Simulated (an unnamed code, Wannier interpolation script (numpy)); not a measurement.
**Strain and the Hall conductivities of GaSb**

Aim: follow the Hall conductivities of GaSb as the cell is strained.

Main program and level: unnamed code; PBE, plane waves, spinors with spin–orbit coupling; Wannier interpolation.

The database entry behind the starting cell differs from later determinations by our own check (about 0.4 % long), so it need not match the best structure at ambient conditions.

## 1. Starting point

The structure is cubic, space group F-43m (No. 216). The conventional cell has a = 6.118 Å, b = 6.118 Å, c = 6.118 Å, α = 90.00°, β = 90.00°, γ = 90.00°. Ga has 4 Sb at 2.65 Å nearest. Nearest to Sb lie 4 Ga at 2.65 Å. Farther neighbours are not listed.

The cell is taken from the Crystallography Open Database. 

## 2. The state with spin–orbit coupling, the unnamed code

Without spin–orbit coupling the spin Hall conductivity of a non-magnetic crystal vanishes, so the run uses two-component states. It also sets the energy scale for the windows of the Wannier step. A path through the zone is solved too, as a test for the model.

input.yaml reads:

```yaml
crystal:
  lattice:
    - [0.0, 3.059, 3.059]
    - [3.059, 0.0, 3.059]
    - [3.059, 3.059, 0.0]
  atoms:
    - { symbol: Ga, position: [0.0, 0.0, 0.0] }
    - { symbol: Sb, position: [0.25, 0.25, 0.25] }
kpoints:
  mp_grid: { grid: [6, 6, 6] }
  band_path:
    path:
      - [0.0, 0.0, 0.0]
      - [-0.5, -0.5, 0.0]
      - [-0.375, -0.375, 0.25]
      - [-0.375, 0.0, 0.375]
      - [0.0, 0.0, 0.0]
      - [0.0, 0.0, 0.5]
    npoints: 15
scf:
  occupations: { method: fermi_dirac, width: 0.05 }
  n_extra_bands: 10
  max_iter: 120
hamiltonian:
  xc: pbe
magnetization:
  noncollinear: true
  spin_orbit: true
output:
  write_bands: true
  eigenvalues: true
checkpoint:
  write: ck
```

On the command line:

```console
dft run input.yaml --threads 4 --pin off --max-ram 9216MiB --backend cpu --events-out ev --progress --plain --runs-dir out
```

Numbers of over 12 decimals in the logs are rounded to 6 here.

The log of the run:

```text
scf.n_extra_bands = 10 over 28 filled bands (N_el = 28.0): the run solves 38 bands
Engine: dft, x86_64-unknown-linux-gnu
Pseudopotentials: kind: paw_fr
Pseudopotential: Ga, paw_fr, valence charge 13, recommended cutoff 420 eV (normal), Ga.paw#standard-fr
Pseudopotential: Sb, paw_fr, valence charge 15, recommended cutoff 420 eV (normal), Sb.paw#standard-fr
Functional definition: PBE
[...]
k-point 0: bands = [... 24 lower, 7.7551, 7.7551, 7.9409, 7.9409, 7.9409, 7.9409, 10.3565, 10.3565, ... 6 higher]
  k-point 1: bands = [... 24 lower, 7.0792, 7.0792, 7.5200, 7.5205, 8.7358, 8.7358, 10.9530, 10.9530, ... 6 higher]
  k-point 2: bands = [... 24 lower, 6.5489, 6.5489, 6.9651, 6.9652, 8.3156, 8.3156, 11.4160, 11.4160, ... 6 higher]
  k-point 15: bands = [... 24 lower, 4.3411, 4.6334, 4.7371, 4.7501, 10.1580, 10.3790, 10.5480, 10.5716, ... 6 higher]
[key lines of the parts left out:]
SCF converged after 7 iterations
Magnetization: |M| = 0.0000 μB,  M = (+0.0000, +0.0000, +0.0000) μB
Free energy (F): -10270.284735 eV
Fermi energy:    7.934739 eV
```

It took 8.1 s on 4 threads of Intel Xeon Platinum 8488C (Sapphire Rapids), shared host; peak memory 0.6 GiB; 29 s of CPU time.

This step gave:

```yaml
fermi_energy: 7.935 eV
```

The run, held to time reversal, converged; its Fermi energy lies at 7.93 eV on this program's zero.

## 3. The Wannier set

Hall sums need up to millions of k-points, far too many to solve directly. Wannier functions carry the Hamiltonian from a coarse mesh to any point. States in the frozen window are kept exactly on the mesh, and the wide outer window gives the s and p orbitals states to project on.

Trial orbitals: Ga 4s, Ga 4p, Sb 5s and Sb 5p (16 spinor functions). The windows are counted from the Fermi energy of the run before: outer to 13.6 eV above it, frozen to 2.3 eV.

input.yaml, the sections that differ from step 2:

```yaml
kpoints:
  mp_grid: { grid: [6, 6, 6] }
checkpoint:
  read: ck
output:
  wannier:
    kmesh: [4, 4, 4]
    projections:
      - { species: Ga, l: s, shell: 4 }
      - { species: Ga, l: p, shell: 4 }
      - { species: Sb, l: s, shell: 5 }
      - { species: Sb, l: p, shell: 5 }
    seedname: w
    disentanglement: { window: [-3.9, 21.52], frozen_window: [-3.9, 10.22] }
# crystal, scf, hamiltonian, magnetization: as in step 2
```

The log of the run:

```text
[...]
Crystal: 2 atoms, lattice volume = 57.249 Å³
Basis set: ecut = 420 eV, 1139 PW (Γ)
Bands: 38, of which v1, the nominal top of the filled ones, is band 28 counted from 1 (27 counted from 0)
Symmetry: 24 space group operations + 24 with time reversal
[...]
k-points: 16 of 216 (time reversal used)
Projection manifold: j_resolved (fully-relativistic pseudo-atomic orbitals)
[...]
k-point 0: bands = [... 24 lower, 7.7552, 7.7552, 7.9409, 7.9409, 7.9409, 7.9409, 10.3565, 10.3565, ... 6 higher]
  k-point 1: bands = [... 24 lower, 7.0792, 7.0792, 7.5200, 7.5205, 8.7358, 8.7358, 10.9530, 10.9530, ... 6 higher]
  k-point 2: bands = [... 24 lower, 6.5489, 6.5489, 6.9651, 6.9652, 8.3157, 8.3157, 11.4160, 11.4160, ... 6 higher]
  k-point 15: bands = [... 24 lower, 4.3411, 4.6334, 4.7371, 4.7501, 10.1581, 10.3790, 10.5481, 10.5717, ... 6 higher]
[key lines of the parts left out:]
SCF converged after 3 iterations
Magnetization: |M| = 0.0000 μB,  M = (+0.0000, +0.0000, +0.0000) μB
Free energy (F): -10270.284735 eV
Fermi energy:    7.934752 eV
```

Elapsed: 10 s, on 4 threads; peak memory 0.65 GiB.

The run wrote the overlaps, projections and energies for the next step.

## 4. Sums over the zone

The spin Berry curvature peaks sharply where spin–orbit coupling splits states near the Fermi energy, so the sum is repeated on finer meshes, and a temperature smooths the occupation step.

A script picks the subspace from the projections, lowers the spread by a short descent, and takes spin and orbital operators from the orthonormalised projections. Pairs of states closer than 0.02 eV are damped in the spin and orbital sums (the key broadening serves the optics alone). Meshes are rounded to multiples of the Wannier mesh, and the results are averaged over the point group, which imposes its zeros and equalities. The tops of the windows are set anew from the energies on the Wannier mesh. 

berry.in reads:

```
seed = w
model = projections
fermi_energy = 7.93474
temperature = 100
threads = 4
electrons = 8
meshes = 28 28 28  60 60 60  88 88 88
reduce_mesh = true
outer_window = -3.9 20.01
frozen_window = -3.9 10.47
subspace_iterations = 15
spread_steps = 150
start = atomic
broadening = 0.2
plane = -0.0 -0.5 -0.5  0 1 0  0 0 1
plane_points = 61
node_window = 0.2
node_mesh = 14
bands_file = bands.tsv
path = 0 0 0  -0.5 -0.5 0  -0.375 -0.375 0.25  -0.375 0 0.375  0 0 0  -0 -0 0.5
check_window = 1.5
```

On the command line:

```console
python berry.py berry.in
```

The log of the run:

```text
Wannier interpolation of Berry-phase quantities

 bands 50, functions 16, k-points 64 (4 4 4), neighbours 8
 states in the outer window: 24 to 28; frozen: 8 to 12
 subspace: Omega_I = 25.7592 A^2 after 15 iterations; least singular value of the projections 3.41e-01; spread descent 15 steps; share on the trial orbitals 0.9787
 total spread 38.6317 A^2
   n      centre (A)                     spread (A^2)
   1    0.0000    0.0000    0.0000     1.7154
   2    0.0000    0.0000    0.0000     1.7154
   3    0.0000    0.0000    0.0000     2.7656
   4    0.0000    0.0000    0.0000     2.7656
   5    0.0000    0.0000    0.0000     2.7656
   6    0.0000    0.0000    0.0000     2.7656
[...]
sums are averaged over 48 operations of the point group (24 with time reversal)
 Fermi level of the model for 8 electrons at 100 K: 7.9610 eV (+26 meV from the typed one)

 bands on the path within 1.5 eV of the Fermi level: miss against the run's own, r.m.s. 52.6 meV, largest 219 meV (520 levels)
 model ready after 2 s

 anomalous Hall conductivity at the Fermi level (S/cm)
   mesh            T = 0: yz          zx          xy    |  T: yz          zx          xy       seconds   points summed
   28   28   28          0.0         0.0         0.0  |         0.0         0.0         0.0       5.1     21952
   60   60   60          0.0         0.0         0.0  |         0.0         0.0         0.0       2.0      7680
   88   88   88          0.0         0.0         0.0  |         0.0         0.0         0.0       4.7     20992
 mesh 28 28 28: spin Hall z:xy x:yz y:zx       2.7       2.7       2.7; orbital   -1068.6   -1068.6   -1068.6; Nernst   0.000   0.000   0.000
 mesh 60 60 60: spin Hall z:xy x:yz y:zx       3.3       3.3       3.3; orbital   -1066.8   -1066.8   -1066.8; Nernst   0.000   0.000   0.000
 mesh 88 88 88: spin Hall z:xy x:yz y:zx       1.3       1.3       1.3; orbital   -1071.4   -1071.4   -1071.4; Nernst   0.000   0.000   0.000
 largest part removed by the averaging on the shifted mesh 28 28 28 (noise of model and mesh): ahc 1, shc 9, ohc 10

 at the Fermi level, T = 100 K: states below 8.000, density of states 0.001 /eV a cell
[...]
plasma energies xx yy zz (eV):    0.028    0.028    0.028
[...]
spin Hall conductivity ((hbar/e) S/cm); rows current, columns field
   x         0.0        0.0        0.0
             0.0        0.0        1.3
             0.0       -1.3        0.0
   y         0.0        0.0       -1.3
             0.0        0.0        0.0
             1.3        0.0        0.0
   z         0.0        1.3        0.0
            -1.3        0.0        0.0
             0.0        0.0        0.0
 orbital (atom-centred) Hall conductivity ((hbar/e) S/cm); rows current, columns field
   x         0.0        0.0        0.0
             0.0        0.0    -1071.4
             0.0     1071.4        0.0
   y         0.0        0.0     1071.4
             0.0        0.0        0.0
         -1071.4        0.0        0.0
   z         0.0    -1071.4        0.0
          1071.4        0.0        0.0
             0.0        0.0        0.0
[...]
curvature map on 61 x 61 points: largest |Omega| x y z (A^2)        0.1       38.9       38.8

 touching points of neighbouring bands within 0.2 eV: 5 found (0 s; the search isn't exhaustive)
    k (fractional)              lower band  E-EF (eV)  Chern number
   0.0129   0.0129   0.0286        7      -0.034 line or unresolved
  -0.4776   0.0000   0.0000        9       0.168 line or unresolved
   0.0000  -0.4776   0.0000        9       0.168 line or unresolved
   0.0000   0.0000  -0.4776        9       0.168 line or unresolved
   0.0000   0.0000   0.0000        8      -0.020 line or unresolved

 done after 15 s
```

It took 16 s on 4 threads; peak memory 0.15 GiB.

The model misses the run's bands near the Fermi energy by more than 50 meV r.m.s. or 400 meV, so its sums are not taken as properties.

Numbers from this step:

```yaml
least_singular_value_of_the_projections: 0.3414
miss_along_the_path_near_the_fermi_energy_r_m_s: 0.05256 eV
miss_along_the_path_near_the_fermi_energy_largest: 0.2190 eV
```

## 5. The state with spin–orbit coupling, the unnamed code

The cell is changed (volume strain +0.030, counted from the unstrained cell), and the chain is run anew.

The cell differs from the one that the last finished run ended in (a 4.326 → 4.369 Å, b 4.326 → 4.369 Å, c 4.326 → 4.369 Å).

input.yaml, the sections that differ from step 3:

```yaml
crystal:
  lattice:
    - [0.0, 3.0892891, 3.0892891]
    - [3.0892891, 0.0, 3.0892891]
    - [3.0892891, 3.0892891, 0.0]
  atoms:
    - { symbol: Ga, position: [0.0, 0.0, 0.0] }
    - { symbol: Sb, position: [0.25, 0.25, 0.25] }
kpoints:
  mp_grid: { grid: [6, 6, 6] }
  band_path:
    path:
      - [0.0, 0.0, 0.0]
      - [-0.5, -0.5, 0.0]
      - [-0.375, -0.375, 0.25]
      - [-0.375, 0.0, 0.375]
      - [0.0, 0.0, 0.0]
      - [0.0, 0.0, 0.5]
    npoints: 15
output:
  write_bands: true
  eigenvalues: true
checkpoint:
  write: ck
# scf, hamiltonian, magnetization: as in step 3
```

On the command line:

```console
dft run input.yaml --threads 4 --pin off --max-ram 9216MiB --backend cpu --events-out ev --progress --plain --runs-dir out
```

The log of the run:

```text
[...]
Crystal: 2 atoms, lattice volume = 58.967 Å³
Basis set: ecut = 420 eV, 1139 PW (Γ)
Bands: 38, of which v1, the nominal top of the filled ones, is band 28 counted from 1 (27 counted from 0)
Symmetry: 24 space group operations + 24 with time reversal
[...]
k-points: 16 of 216 (time reversal used)
Projection manifold: j_resolved (fully-relativistic pseudo-atomic orbitals)
[...]
k-point 0: bands = [... 24 lower, 7.1690, 7.1690, 7.5597, 7.5597, 7.5597, 7.5597, 9.9856, 9.9856, ... 6 higher]
  k-point 1: bands = [... 24 lower, 6.7185, 6.7185, 7.1586, 7.1591, 8.2685, 8.2685, 10.5618, 10.5618, ... 6 higher]
  k-point 2: bands = [... 24 lower, 6.2110, 6.2110, 6.6240, 6.6241, 7.8737, 7.8737, 11.0243, 11.0243, ... 6 higher]
  k-point 15: bands = [... 24 lower, 4.0892, 4.3811, 4.4820, 4.4964, 9.7448, 9.9735, 10.1712, 10.1967, ... 6 higher]
[key lines of the parts left out:]
SCF converged after 7 iterations
Magnetization: |M| = 0.0000 μB,  M = (+0.0000, +0.0000, +0.0000) μB
Free energy (F): -10270.302822 eV
Fermi energy:    7.539202 eV
```

It took 6.4 s on 4 threads; peak memory 0.61 GiB; 22 s of CPU time.

This step gave:

| Item | Value |
| --- | --- |
| Fermi energy | 7.539 eV |

The run, held to time reversal, converged; its Fermi energy lies at 7.54 eV on this program's zero.

## 6. Overlaps and projections

The Wannier step is made anew for this run.

Trial orbitals: Ga 4s, Ga 4p, Sb 5s and Sb 5p (16 spinor functions). The windows are counted from the Fermi energy of the run before: outer to 13.4 eV above it, frozen to 2.3 eV.

input.yaml, the sections that differ from step 5:

```yaml
kpoints:
  mp_grid: { grid: [6, 6, 6] }
checkpoint:
  read: ck
output:
  wannier:
    kmesh: [4, 4, 4]
    projections:
      - { species: Ga, l: s, shell: 4 }
      - { species: Ga, l: p, shell: 4 }
      - { species: Sb, l: s, shell: 5 }
      - { species: Sb, l: p, shell: 5 }
    seedname: w
    disentanglement: { window: [-4.08, 20.95], frozen_window: [-4.08, 9.85] }
# crystal, scf, hamiltonian, magnetization: as in step 5
```

The log of the run:

```text
[...]
Crystal: 2 atoms, lattice volume = 58.967 Å³
Basis set: ecut = 420 eV, 1139 PW (Γ)
Bands: 38, of which v1, the nominal top of the filled ones, is band 28 counted from 1 (27 counted from 0)
Symmetry: 24 space group operations + 24 with time reversal
[...]
k-points: 16 of 216 (time reversal used)
Projection manifold: j_resolved (fully-relativistic pseudo-atomic orbitals)
[...]
k-point 0: bands = [... 24 lower, 7.1690, 7.1690, 7.5597, 7.5597, 7.5597, 7.5597, 9.9856, 9.9856, ... 6 higher]
  k-point 1: bands = [... 24 lower, 6.7184, 6.7184, 7.1586, 7.1591, 8.2686, 8.2686, 10.5618, 10.5618, ... 6 higher]
  k-point 2: bands = [... 24 lower, 6.2109, 6.2109, 6.6240, 6.6241, 7.8737, 7.8737, 11.0243, 11.0243, ... 6 higher]
  k-point 15: bands = [... 24 lower, 4.0892, 4.3811, 4.4820, 4.4964, 9.7448, 9.9735, 10.1713, 10.1968, ... 6 higher]
[key lines of the parts left out:]
SCF converged after 3 iterations
Magnetization: |M| = 0.0000 μB,  M = (+0.0000, +0.0000, +0.0000) μB
Free energy (F): -10270.302822 eV
Fermi energy:    7.539203 eV
```

The job ended after 8.3 s (4 threads; peak memory 0.68 GiB; 28 s of CPU time).

The run warns that some states missed the solver's threshold; the test on the path below shows whether that reached the model.

The run wrote the overlaps, projections and energies for the next step.

## 7. Berry-phase sums

The script again builds its own model from the overlaps and sums it.

berry.in reads:

```
seed = w
model = projections
fermi_energy = 7.53920
temperature = 100
threads = 4
electrons = 8
meshes = 28 28 28  60 60 60  88 88 88
reduce_mesh = true
outer_window = -4.08 19.54
frozen_window = -4.08 10.10
subspace_iterations = 15
spread_steps = 150
start = atomic
broadening = 0.05
plane = -0.5 -0.5 -0.0  1 0 0  0 1 0
plane_points = 61
node_window = 0.2
node_mesh = 14
bands_file = bands.tsv
path = 0 0 0  -0.5 -0.5 0  -0.375 -0.375 0.25  -0.375 -0 0.375  0 0 0  0 0 0.5
check_window = 1.5
```

On the command line:

```console
python berry.py berry.in
```

The log of the run:

```text
Wannier interpolation of Berry-phase quantities

 bands 50, functions 16, k-points 64 (4 4 4), neighbours 8
 states in the outer window: 24 to 28; frozen: 8 to 12
 subspace: Omega_I = 25.6331 A^2 after 15 iterations; least singular value of the projections 3.56e-01; spread descent 15 steps; share on the trial orbitals 0.9802
 total spread 38.3779 A^2
   n      centre (A)                     spread (A^2)
   1    0.0000    0.0000    0.0000     1.7123
   2    0.0000    0.0000    0.0000     1.7123
   3    0.0000    0.0000    0.0000     2.7449
   4    0.0000    0.0000    0.0000     2.7449
   5    0.0000    0.0000    0.0000     2.7449
   6    0.0000    0.0000    0.0000     2.7449
[...]
sums are averaged over 48 operations of the point group (24 with time reversal)
 Fermi level of the model for 8 electrons at 100 K: 7.5802 eV (+41 meV from the typed one)

 bands on the path within 1.5 eV of the Fermi level: miss against the run's own, r.m.s. 50.7 meV, largest 210 meV (523 levels)
 model ready after 3 s

 anomalous Hall conductivity at the Fermi level (S/cm)
   mesh            T = 0: yz          zx          xy    |  T: yz          zx          xy       seconds   points summed
   28   28   28          0.0         0.0         0.0  |         0.0         0.0         0.0       4.9     21952
   60   60   60          0.0         0.0         0.0  |         0.0         0.0         0.0       1.4      7680
   88   88   88          0.0         0.0         0.0  |         0.0         0.0         0.0       5.1     20992
 mesh 28 28 28: spin Hall z:xy x:yz y:zx       2.1       2.1       2.1; orbital   -1124.0   -1124.0   -1124.0; Nernst   0.000   0.000   0.000
 mesh 60 60 60: spin Hall z:xy x:yz y:zx       2.9       2.9       2.9; orbital   -1122.0   -1122.0   -1122.0; Nernst   0.000   0.000   0.000
 mesh 88 88 88: spin Hall z:xy x:yz y:zx       1.4       1.4       1.4; orbital   -1125.6   -1125.6   -1125.6; Nernst   0.000   0.000   0.000
 largest part removed by the averaging on the shifted mesh 28 28 28 (noise of model and mesh): ahc 1, shc 13, ohc 14

 at the Fermi level, T = 100 K: states below 8.000, density of states 0.001 /eV a cell
[...]
plasma energies xx yy zz (eV):    0.056    0.056    0.056
[...]
spin Hall conductivity ((hbar/e) S/cm); rows current, columns field
   x         0.0        0.0        0.0
             0.0        0.0        1.4
             0.0       -1.4        0.0
   y         0.0        0.0       -1.4
             0.0        0.0        0.0
             1.4        0.0        0.0
   z         0.0        1.4        0.0
            -1.4        0.0        0.0
             0.0        0.0        0.0
 orbital (atom-centred) Hall conductivity ((hbar/e) S/cm); rows current, columns field
   x         0.0        0.0        0.0
             0.0        0.0    -1125.6
             0.0     1125.6        0.0
   y         0.0        0.0     1125.6
             0.0        0.0        0.0
         -1125.6        0.0        0.0
   z         0.0    -1125.6        0.0
          1125.6        0.0        0.0
             0.0        0.0        0.0
[...]
curvature map on 61 x 61 points: largest |Omega| x y z (A^2)       40.7       40.7        0.0

 touching points of neighbouring bands within 0.2 eV: 6 found (0 s; the search isn't exhaustive)
    k (fractional)              lower band  E-EF (eV)  Chern number
   0.0060   0.0009   0.0051        9      -0.007 line or unresolved
   0.0000   0.0000   0.0000        7      -0.020 line or unresolved
   0.0000  -0.4776   0.0000        9       0.111 line or unresolved
  -0.4776   0.0000   0.0000        9       0.111 line or unresolved
   0.0000   0.0000  -0.4776        9       0.111 line or unresolved
  -0.0001   0.0000   0.0000        8      -0.020 line or unresolved

 done after 15 s
```

It took 16 s on 4 threads; peak memory 0.15 GiB.

The model misses the run's bands near the Fermi energy by more than 50 meV r.m.s. or 400 meV, so its sums are not taken as properties.

This step gave:

```yaml
least_singular_value_of_the_projections: 0.3559
miss_along_the_path_near_the_fermi_energy_r_m_s: 0.05072 eV
miss_along_the_path_near_the_fermi_energy_largest: 0.2099 eV
```

(Part 1 of 2 ends here.)

[Logs and program files are shortened in this print: banners, set-up blocks, solver, clock and traceback lines can be left out without a mark of their own.]

[Logs are printed without paths, hosts, clocks, repeated set-up lines and the standing remarks that a program may print on its own settings, such as how far it seeks lower states.]

[Hosts, paths, dates, database ids (printed as entryN), source tags and the programs' standing remarks are cut or masked in the printed files.]

[Where a cell is said to come from a database of computed structures, the database is the Materials Project.]

[Lattice constants of own cells that a recipe calls measured were typed without a cited source.]
